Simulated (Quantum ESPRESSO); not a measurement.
# CaMn2P2: which magnetic order is lowest

Aim: find out which collinear order of CaMn2P2 costs least.

Main program and level: Quantum ESPRESSO 7.5; PBE; plane waves with GBRV 1.5 PBE potentials, no spin-orbit coupling.

## 1. The structure

It takes space group P-3m1 (No. 164, trigonal). Conventional cell: a = 3.795 Å, b = 3.795 Å, c = 6.782 Å, α = 90.00°, β = 90.00°, γ = 120.00°. Nearest to Ca lie 6 P at 2.91 Å. Mn has 4 P at 2.27 to 2.30 Å nearest. P has 4 Mn at 2.27 to 2.30 Å and 3 Ca at 2.91 Å nearest. Farther neighbours are not listed.

The cell comes from Materials Project 2023-11-01, a database of computed structures, and need not be the stable phase.

## 2. Run 1 (ferro ++)

The signs are those of the starting moments on the seeded atoms, the atoms that are given a moment.

The input, pw.in:

```
&CONTROL
  calculation = 'scf'
  prefix = 'pwscf'
  outdir = './tmp'
  pseudo_dir = './pseudo'
  disk_io = 'nowf'
  tprnfor = .true.
  tstress = .true.
/
&SYSTEM
  ibrav = 0
  celldm(1) = 8
  nat = 5
  ntyp = 3
  ecutwfc = 40
  ecutrho = 280
  nbnd = 38
  occupations = 'smearing'
  smearing = 'fd'
  degauss = 0.0110248
  nspin = 2
  starting_magnetization(1) = 0
  starting_magnetization(2) = 0.2333
  starting_magnetization(3) = 0
/
&ELECTRONS
  conv_thr = 1d-08
  electron_maxstep = 150
  mixing_beta = 0.3
/
ATOMIC_SPECIES
Ca     40.0780 ca_pbe_v1.uspp.F.UPF
Mn     54.9380 mn_pbe_v1.5.uspp.F.UPF
P      30.9738 p_pbe_v1.5.uspp.F.UPF
CELL_PARAMETERS alat
   0.8963336499612    0.0000000000000    0.0000000000000
  -0.4481668249806    0.7762477111383    0.0000000000000
   0.0000000000000    0.0000000000000    1.6019548509155
ATOMIC_POSITIONS crystal
Ca      0.0000000000    0.0000000000    0.0000000000
Mn      0.3333333300    0.6666666700    0.6166500000
Mn      0.6666666700    0.3333333300    0.3833500000
P       0.6666666700    0.3333333300    0.7180050000
P       0.3333333300    0.6666666700    0.2819950000
K_POINTS automatic
10 10 6 0 0 0
```

Command:

```sh
> OMP_NUM_THREADS=1 mpirun -n 8 pw.x -nk 8 -in pw.in > pw.out
```

The program printed:

```text
Program PWSCF v.7.5 starts

     Message from routine setup:
     using ibrav=0 with symmetry is DISCOURAGED, use correct ibrav instead

     K-points division:     npool     =       8
     Subspace diagonalization in iterative solution of the eigenvalue problem:

     G-vector sticks info
     --------------------
     sticks:   dense  smooth     PW     G-vecs:    dense   smooth      PW
     Sum        1003     571    163                44991    19485    3143

     Using Slab Decomposition

     bravais-lattice index     =            0
     lattice parameter (alat)  =       8.0000  a.u.
     unit-cell volume          =     570.6769 (a.u.)^3
     number of atoms/cell      =            5
     number of atomic types    =            3
     number of electrons       =        50.00
     number of Kohn-Sham states=           38
     kinetic-energy cutoff     =      40.0000  Ry
     charge density cutoff     =     280.0000  Ry
     scf convergence threshold =      1.0E-08
     mixing beta               =       0.3000
     number of iterations used =            8  plain     mixing
     Exchange-correlation=  SLA  PW   PBX  PBC
                           (   1   4   3   4   0   0   0)

     celldm(1)=   8.000000  celldm(2)=   0.000000  celldm(3)=   0.000000
     celldm(4)=   0.000000  celldm(5)=   0.000000  celldm(6)=   0.000000

     crystal axes: (cart. coord. in units of alat)
               a(1) = (   0.896334   0.000000   0.000000 )
               a(2) = (  -0.448167   0.776248   0.000000 )
               a(3) = (   0.000000   0.000000   1.601955 )

     reciprocal axes: (cart. coord. in units 2 pi/alat)
               b(1) = (  1.115656  0.644124 -0.000000 )
               b(2) = (  0.000000  1.288249  0.000000 )
               b(3) = (  0.000000 -0.000000  0.624237 )

     PseudoPot. # 1 for Ca read from file:
     ca_pbe_v1.uspp.F.UPF
     Pseudo is Ultrasoft + core correction, Zval = 10.0
     Generated by new atomic code, or converted to UPF format
     Using radial grid of  845 points,  6 beta functions with:
                l(1) =   0
                l(2) =   0
                l(3) =   1
                l(4) =   1
                l(5) =   2
                l(6) =   2
     Q(r) pseudized with  8 coefficients,  rinner =    1.500   1.500   1.500
                                                       1.500   1.500

     PseudoPot. # 2 for Mn read from file:
     mn_pbe_v1.5.uspp.F.UPF
     Pseudo is Ultrasoft + core correction, Zval = 15.0
     Generated by new atomic code, or converted to UPF format
     Using radial grid of  859 points,  6 beta functions with:
                l(1) =   0
                l(2) =   0
                l(3) =   1
                l(4) =   1
                l(5) =   2
                l(6) =   2
     Q(r) pseudized with  8 coefficients,  rinner =    0.950   0.950   0.950
                                                       0.950   0.950

     PseudoPot. # 3 for P  read from file:
     p_pbe_v1.5.uspp.F.UPF
     Pseudo is Ultrasoft + core correction, Zval =  5.0
     Generated by new atomic code, or converted to UPF format
     Using radial grid of  903 points,  6 beta functions with:
                l(1) =   0
                l(2) =   0
                l(3) =   1
                l(4) =   1
                l(5) =   2
                l(6) =   2
     Q(r) pseudized with  8 coefficients,  rinner =    1.300   1.300   1.300
                                                       1.300   1.300

     atomic species   valence    mass     pseudopotential
     Ca               10.00    40.07800     Ca( 1.00)
     Mn               15.00    54.93800     Mn( 1.00)
     P                 5.00    30.97380     P ( 1.00)

     Starting magnetic structure
     atomic species   magnetization
     Ca              0.000
     Mn              0.233
     P               0.000

     12 Sym. Ops., with inversion, found

   Cartesian axes

     site n.     atom                  positions (alat units)
         1        Ca     tau(   1) = (   0.0000000   0.0000000   0.0000000  )
         2        Mn     tau(   2) = (  -0.0000000   0.5174985   0.9878455  )
         3        Mn     tau(   3) = (   0.4481668   0.2587492   0.6141094  )
         4        P      tau(   4) = (   0.4481668   0.2587492   1.1502116  )
         5        P      tau(   5) = (  -0.0000000   0.5174985   0.4517433  )

     number of k points=    72  Fermi-Dirac smearing, width (Ry)=  0.0110
                       cart. coord. in units 2pi/alat
        k(    1) = (   0.0000000   0.0000000   0.0000000), wk =   0.0016667
        k(    2) = (   0.0000000   0.0000000   0.1040396), wk =   0.0033333
        k(    3) = (   0.0000000   0.0000000   0.2080791), wk =   0.0033333
        k(    4) = (   0.0000000   0.0000000  -0.3121187), wk =   0.0016667
        k(    5) = (   0.0000000   0.1288249   0.0000000), wk =   0.0100000
        [... 67 further k-points ...]

     Dense  grid:    44991 G-vectors     FFT dimensions: (  40,  40,  72)

     Smooth grid:    19485 G-vectors     FFT dimensions: (  30,  30,  54)

     Check: negative core charge=   -0.000031
     Generating pointlists ...
     new r_m :   0.2834 (alat units)  2.2669 (a.u.) for type    1
     new r_m :   0.2211 (alat units)  1.7691 (a.u.) for type    2
     new r_m :   0.2211 (alat units)  1.7691 (a.u.) for type    3

     Initial potential from superposition of free atoms

     starting charge      48.9941, renormalised to      50.0000
     Starting wfcs are   44 randomized atomic wfcs

     Self-consistent Calculation

     iteration #  1     ecut=    40.00 Ry     beta= 0.30
     Davidson diagonalization with overlap
     ethr =  1.00E-02,  avg # of iterations =  3.8

     total energy              =    -528.20417721 Ry
     estimated scf accuracy    <       1.74057287 Ry

     total magnetization       =     4.51 Bohr mag/cell
     absolute magnetization    =     4.92 Bohr mag/cell

     iteration #  2     ecut=    40.00 Ry     beta= 0.30
     Davidson diagonalization with overlap
     ethr =  3.48E-03,  avg # of iterations =  2.5

     total energy              =    -528.36181321 Ry
     estimated scf accuracy    <       1.74090173 Ry

     total magnetization       =     4.31 Bohr mag/cell
     absolute magnetization    =     4.98 Bohr mag/cell

     iteration #  3     ecut=    40.00 Ry     beta= 0.30
     Davidson diagonalization with overlap
     ethr =  3.48E-03,  avg # of iterations =  1.1

     total energy              =    -528.60489752 Ry
     estimated scf accuracy    <       0.24278767 Ry

     total magnetization       =     4.70 Bohr mag/cell
     absolute magnetization    =     5.23 Bohr mag/cell

     [... further iterations left out ...]

     iteration # 11     ecut=    40.00 Ry     beta= 0.30
     Davidson diagonalization with overlap
     ethr =  8.38E-09,  avg # of iterations =  2.7

     total energy              =    -528.64275413 Ry
     estimated scf accuracy    <       0.00000288 Ry

     total magnetization       =     3.88 Bohr mag/cell
     absolute magnetization    =     4.40 Bohr mag/cell

     iteration # 12     ecut=    40.00 Ry     beta= 0.30
     Davidson diagonalization with overlap
     ethr =  5.76E-09,  avg # of iterations =  2.0

     total energy              =    -528.64275506 Ry
     estimated scf accuracy    <       0.00000013 Ry

     total magnetization       =     3.88 Bohr mag/cell
     absolute magnetization    =     4.39 Bohr mag/cell

     iteration # 13     ecut=    40.00 Ry     beta= 0.30
     Davidson diagonalization with overlap
     ethr =  2.61E-10,  avg # of iterations =  2.7

     total energy              =    -528.64275519 Ry
     estimated scf accuracy    <       0.00000005 Ry

     total magnetization       =     3.88 Bohr mag/cell
     absolute magnetization    =     4.39 Bohr mag/cell

     iteration # 14     ecut=    40.00 Ry     beta= 0.30
     Davidson diagonalization with overlap
     ethr =  1.03E-10,  avg # of iterations =  2.3

     Magnetic moment per site  (integrated on atomic sphere of radius R)
     atom   1 (R=0.283)  charge=  8.3554  magn= -0.0018
     atom   2 (R=0.221)  charge= 12.8539  magn=  1.8636
     atom   3 (R=0.221)  charge= 12.8539  magn=  1.8636
     atom   4 (R=0.221)  charge=  2.6930  magn= -0.0782
     atom   5 (R=0.221)  charge=  2.6930  magn= -0.0782

     End of self-consistent calculation

     Number of k-points >= 100: set verbosity='high' to print the bands.

     the Fermi energy is    11.0490 ev

!    total energy              =    -528.64275526 Ry
     estimated scf accuracy    <          9.4E-09 Ry
     smearing contrib. (-TS)   =      -0.01927774 Ry
     internal energy E=F+TS    =    -528.62347752 Ry

     The total energy is F=E-TS. E is the sum of the following terms:
     one-electron contribution =    -340.11024796 Ry
     hartree contribution      =     188.79255558 Ry
     xc contribution           =     -77.13467751 Ry
     ewald contribution        =    -300.17110763 Ry

     total magnetization       =     3.88 Bohr mag/cell
     absolute magnetization    =     4.39 Bohr mag/cell

     convergence has been achieved in  14 iterations

     Forces acting on atoms (cartesian axes, Ry/au):

     atom    1 type  1   force =     0.00000000    0.00000000    0.00000000
     atom    2 type  2   force =     0.00000000    0.00000000   -0.00019742
     atom    3 type  2   force =     0.00000000    0.00000000    0.00019742
     atom    4 type  3   force =    -0.00000000    0.00000000   -0.00188893
     atom    5 type  3   force =     0.00000000   -0.00000000    0.00188893

     Total force =     0.002686     Total SCF correction =     0.000173

     Computing stress (Cartesian axis) and pressure

          total   stress  (Ry/bohr**3)                   (kbar)     P=       -2.05
  -0.00000649  -0.00000000   0.00000000           -0.95       -0.00        0.00
  -0.00000000  -0.00000649   0.00000000           -0.00       -0.95        0.00
   0.00000000   0.00000000  -0.00002887            0.00        0.00       -4.25

=------------------------------------------------------------------------------=
   JOB DONE.
=------------------------------------------------------------------------------=
```

It took 72 s on 8 MPI ranks of Intel Xeon at 2.70GHz, shared host; peak memory 1.1 GiB; 9.5 min of CPU time.

Spin moment in the atom's sphere by atom:

```csv
atom,spin moment in the atom's sphere (μB)
Ca1,0.00
Mn2,1.86
Mn3,1.86
P4,-0.08
P5,-0.08
```

Numbers from this step:

```yaml
smearing_term_ts: 0.2623 eV
pressure: -0.2052 GPa
magnetization: 3.876 μB
absolute_magnetization: 4.392 μB
final_state: ferromagnetic
```

## 3. Run 2 (antiferro +−)

Changes to pw.in since step 2:

```diff
@@ -13,6 +13,6 @@
   nat = 5
-  ntyp = 3
+  ntyp = 4
   ecutwfc = 40
   ecutrho = 280
-  nbnd = 38
+  nbnd = 34
   occupations = 'smearing'
@@ -23,3 +23,4 @@
   starting_magnetization(2) = 0.2333
-  starting_magnetization(3) = 0
+  starting_magnetization(3) = -0.2333
+  starting_magnetization(4) = 0
 /
@@ -32,3 +33,4 @@
 Ca     40.0780 ca_pbe_v1.uspp.F.UPF
-Mn     54.9380 mn_pbe_v1.5.uspp.F.UPF
+Mn1    54.9380 mn_pbe_v1.5.uspp.F.UPF
+Mn2    54.9380 mn_pbe_v1.5.uspp.F.UPF
 P      30.9738 p_pbe_v1.5.uspp.F.UPF
@@ -40,4 +42,4 @@
 Ca      0.0000000000    0.0000000000    0.0000000000
-Mn      0.3333333300    0.6666666700    0.6166500000
-Mn      0.6666666700    0.3333333300    0.3833500000
+Mn1     0.3333333300    0.6666666700    0.6166500000
+Mn2     0.6666666700    0.3333333300    0.3833500000
 P       0.6666666700    0.3333333300    0.7180050000
```

The program printed:

```text
[banner, memory and clock lines left out]
Program PWSCF v.7.5 starts

     Message from routine setup:
     using ibrav=0 with symmetry is DISCOURAGED, use correct ibrav instead

     bravais-lattice index     =            0
     lattice parameter (alat)  =       8.0000  a.u.
     unit-cell volume          =     570.6769 (a.u.)^3
     number of atoms/cell      =            5
     number of atomic types    =            4
     number of electrons       =        50.00
     number of Kohn-Sham states=           34
     kinetic-energy cutoff     =      40.0000  Ry
     charge density cutoff     =     280.0000  Ry
     scf convergence threshold =      1.0E-08
     mixing beta               =       0.3000
     number of iterations used =            8  plain     mixing
     Exchange-correlation=  SLA  PW   PBX  PBC
                           (   1   4   3   4   0   0   0)

     celldm(1)=   8.000000  celldm(2)=   0.000000  celldm(3)=   0.000000
     celldm(4)=   0.000000  celldm(5)=   0.000000  celldm(6)=   0.000000

     crystal axes: (cart. coord. in units of alat)
               a(1) = (   0.896334   0.000000   0.000000 )
               a(2) = (  -0.448167   0.776248   0.000000 )
               a(3) = (   0.000000   0.000000   1.601955 )

     reciprocal axes: (cart. coord. in units 2 pi/alat)
               b(1) = (  1.115656  0.644124 -0.000000 )
               b(2) = (  0.000000  1.288249  0.000000 )
               b(3) = (  0.000000 -0.000000  0.624237 )

     PseudoPot. # 1 for Ca read from file:
     ca_pbe_v1.uspp.F.UPF
     Pseudo is Ultrasoft + core correction, Zval = 10.0

     PseudoPot. # 2 for Mn read from file:
     mn_pbe_v1.5.uspp.F.UPF
     Pseudo is Ultrasoft + core correction, Zval = 15.0

     PseudoPot. # 3 for Mn read from file:
     mn_pbe_v1.5.uspp.F.UPF
     Pseudo is Ultrasoft + core correction, Zval = 15.0

     PseudoPot. # 4 for P  read from file:
     p_pbe_v1.5.uspp.F.UPF
     Pseudo is Ultrasoft + core correction, Zval =  5.0

     atomic species   valence    mass     pseudopotential
     Ca               10.00    40.07800     Ca( 1.00)
     Mn1              15.00    54.93800     Mn( 1.00)
     Mn2              15.00    54.93800     Mn( 1.00)
     P                 5.00    30.97380     P ( 1.00)

     Starting magnetic structure
     atomic species   magnetization
     Ca              0.000
     Mn1             0.233
     Mn2            -0.233
     P               0.000

      6 Sym. Ops. (no inversion) found

   Cartesian axes

     site n.     atom                  positions (alat units)
         1        Ca     tau(   1) = (   0.0000000   0.0000000   0.0000000  )
         2        Mn1    tau(   2) = (  -0.0000000   0.5174985   0.9878455  )
         3        Mn2    tau(   3) = (   0.4481668   0.2587492   0.6141094  )
         4        P      tau(   4) = (   0.4481668   0.2587492   1.1502116  )
         5        P      tau(   5) = (  -0.0000000   0.5174985   0.4517433  )

     number of k points=    72  Fermi-Dirac smearing, width (Ry)=  0.0110
                       cart. coord. in units 2pi/alat
        k(    1) = (   0.0000000   0.0000000   0.0000000), wk =   0.0016667
        k(    2) = (   0.0000000   0.0000000   0.1040396), wk =   0.0033333
        k(    3) = (   0.0000000   0.0000000   0.2080791), wk =   0.0033333
        k(    4) = (   0.0000000   0.0000000  -0.3121187), wk =   0.0016667
        k(    5) = (   0.0000000   0.1288249   0.0000000), wk =   0.0100000
        [... 67 further k-points ...]

     Dense  grid:    44991 G-vectors     FFT dimensions: (  40,  40,  72)

     Smooth grid:    19485 G-vectors     FFT dimensions: (  30,  30,  54)

     Check: negative core charge=   -0.000031
     Generating pointlists ...
     new r_m :   0.2834 (alat units)  2.2669 (a.u.) for type    1
     new r_m :   0.2211 (alat units)  1.7691 (a.u.) for type    2
     new r_m :   0.2211 (alat units)  1.7691 (a.u.) for type    3
     new r_m :   0.2211 (alat units)  1.7691 (a.u.) for type    4

     Initial potential from superposition of free atoms

     starting charge      48.9941, renormalised to      50.0000
     Starting wfcs are   44 randomized atomic wfcs

     Self-consistent Calculation

     iteration #  1     ecut=    40.00 Ry     beta= 0.30
     Davidson diagonalization with overlap
     ethr =  1.00E-02,  avg # of iterations =  2.8

     total energy              =    -528.31866020 Ry
     estimated scf accuracy    <       1.46464580 Ry

     total magnetization       =    -0.00 Bohr mag/cell
     absolute magnetization    =     5.77 Bohr mag/cell

     iteration #  2     ecut=    40.00 Ry     beta= 0.30
     Davidson diagonalization with overlap
     ethr =  2.93E-03,  avg # of iterations =  2.5

     total energy              =    -528.46550223 Ry
     estimated scf accuracy    <       1.00566674 Ry

     total magnetization       =     0.00 Bohr mag/cell
     absolute magnetization    =     5.50 Bohr mag/cell

     [... further iterations left out ...]

     iteration # 16     ecut=    40.00 Ry     beta= 0.30
     Davidson diagonalization with overlap
     ethr =  4.78E-11,  avg # of iterations =  4.5

     total energy              =    -528.64563185 Ry
     estimated scf accuracy    <       0.00000009 Ry

     total magnetization       =     0.00 Bohr mag/cell
     absolute magnetization    =     5.53 Bohr mag/cell

     iteration # 17     ecut=    40.00 Ry     beta= 0.30
     Davidson diagonalization with overlap
     ethr =  4.78E-11,  avg # of iterations =  1.7

     Magnetic moment per site  (integrated on atomic sphere of radius R)
     atom   1 (R=0.283)  charge=  8.3518  magn=  0.0000
     atom   2 (R=0.221)  charge= 12.8485  magn=  2.3332
     atom   3 (R=0.221)  charge= 12.8485  magn= -2.3332
     atom   4 (R=0.221)  charge=  2.7106  magn= -0.0266
     atom   5 (R=0.221)  charge=  2.7106  magn=  0.0266

     End of self-consistent calculation

     Number of k-points >= 100: set verbosity='high' to print the bands.

     the Fermi energy is    11.1065 ev

!    total energy              =    -528.64563186 Ry
     estimated scf accuracy    <          8.2E-09 Ry
     smearing contrib. (-TS)   =      -0.01959741 Ry
     internal energy E=F+TS    =    -528.62603445 Ry

     The total energy is F=E-TS. E is the sum of the following terms:
     one-electron contribution =    -340.01119392 Ry
     hartree contribution      =     188.80806010 Ry
     xc contribution           =     -77.25179301 Ry
     ewald contribution        =    -300.17110763 Ry

     total magnetization       =    -0.00 Bohr mag/cell
     absolute magnetization    =     5.53 Bohr mag/cell

     convergence has been achieved in  17 iterations

     Forces acting on atoms (cartesian axes, Ry/au):

     atom    1 type  1   force =     0.00000000    0.00000000   -0.00000430
     atom    2 type  2   force =     0.00000000    0.00000000   -0.00172017
     atom    3 type  3   force =     0.00000000    0.00000000    0.00171267
     atom    4 type  4   force =     0.00000000    0.00000000    0.00130264
     atom    5 type  4   force =     0.00000000   -0.00000000   -0.00129084

     Total force =     0.003042     Total SCF correction =     0.000240

     Computing stress (Cartesian axis) and pressure

          total   stress  (Ry/bohr**3)                   (kbar)     P=       37.74
   0.00037276  -0.00000000   0.00000000           54.83       -0.00        0.00
  -0.00000000   0.00037276   0.00000000           -0.00       54.83        0.00
   0.00000000   0.00000000   0.00002407            0.00        0.00        3.54
```

Run time: 88 s. Hardware: 8 MPI ranks; peak memory 1.1 GiB; 12 min of CPU time.

Spin moment in the atom's sphere by atom:

```csv
atom,spin moment in the atom's sphere (μB)
Ca1,0.00
Mn2,2.33
Mn3,-2.33
P4,-0.03
P5,0.03
```

This step gave:

| Quantity | Value |
| --- | --- |
| smearing term TS | 0.2666 eV |
| pressure | 3.774 GPa |
| magnetization | 0 μB |
| absolute magnetization | 5.528 μB |
| final state | antiferromagnetic |

(Part 1 of 2 ends here.)

[Logs and program files are shortened in this print: banners, set-up blocks, solver, clock and traceback lines can be left out without a mark of their own.]

[Logs are printed without paths, hosts, clocks, repeated set-up lines and the standing remarks that a program may print on its own settings, such as how far it seeks lower states.]

[Hosts, paths, dates, database ids (printed as entryN), source tags and the programs' standing remarks are cut or masked in the printed files.]

[Where a cell is said to come from a database of computed structures, the database is the Materials Project.]
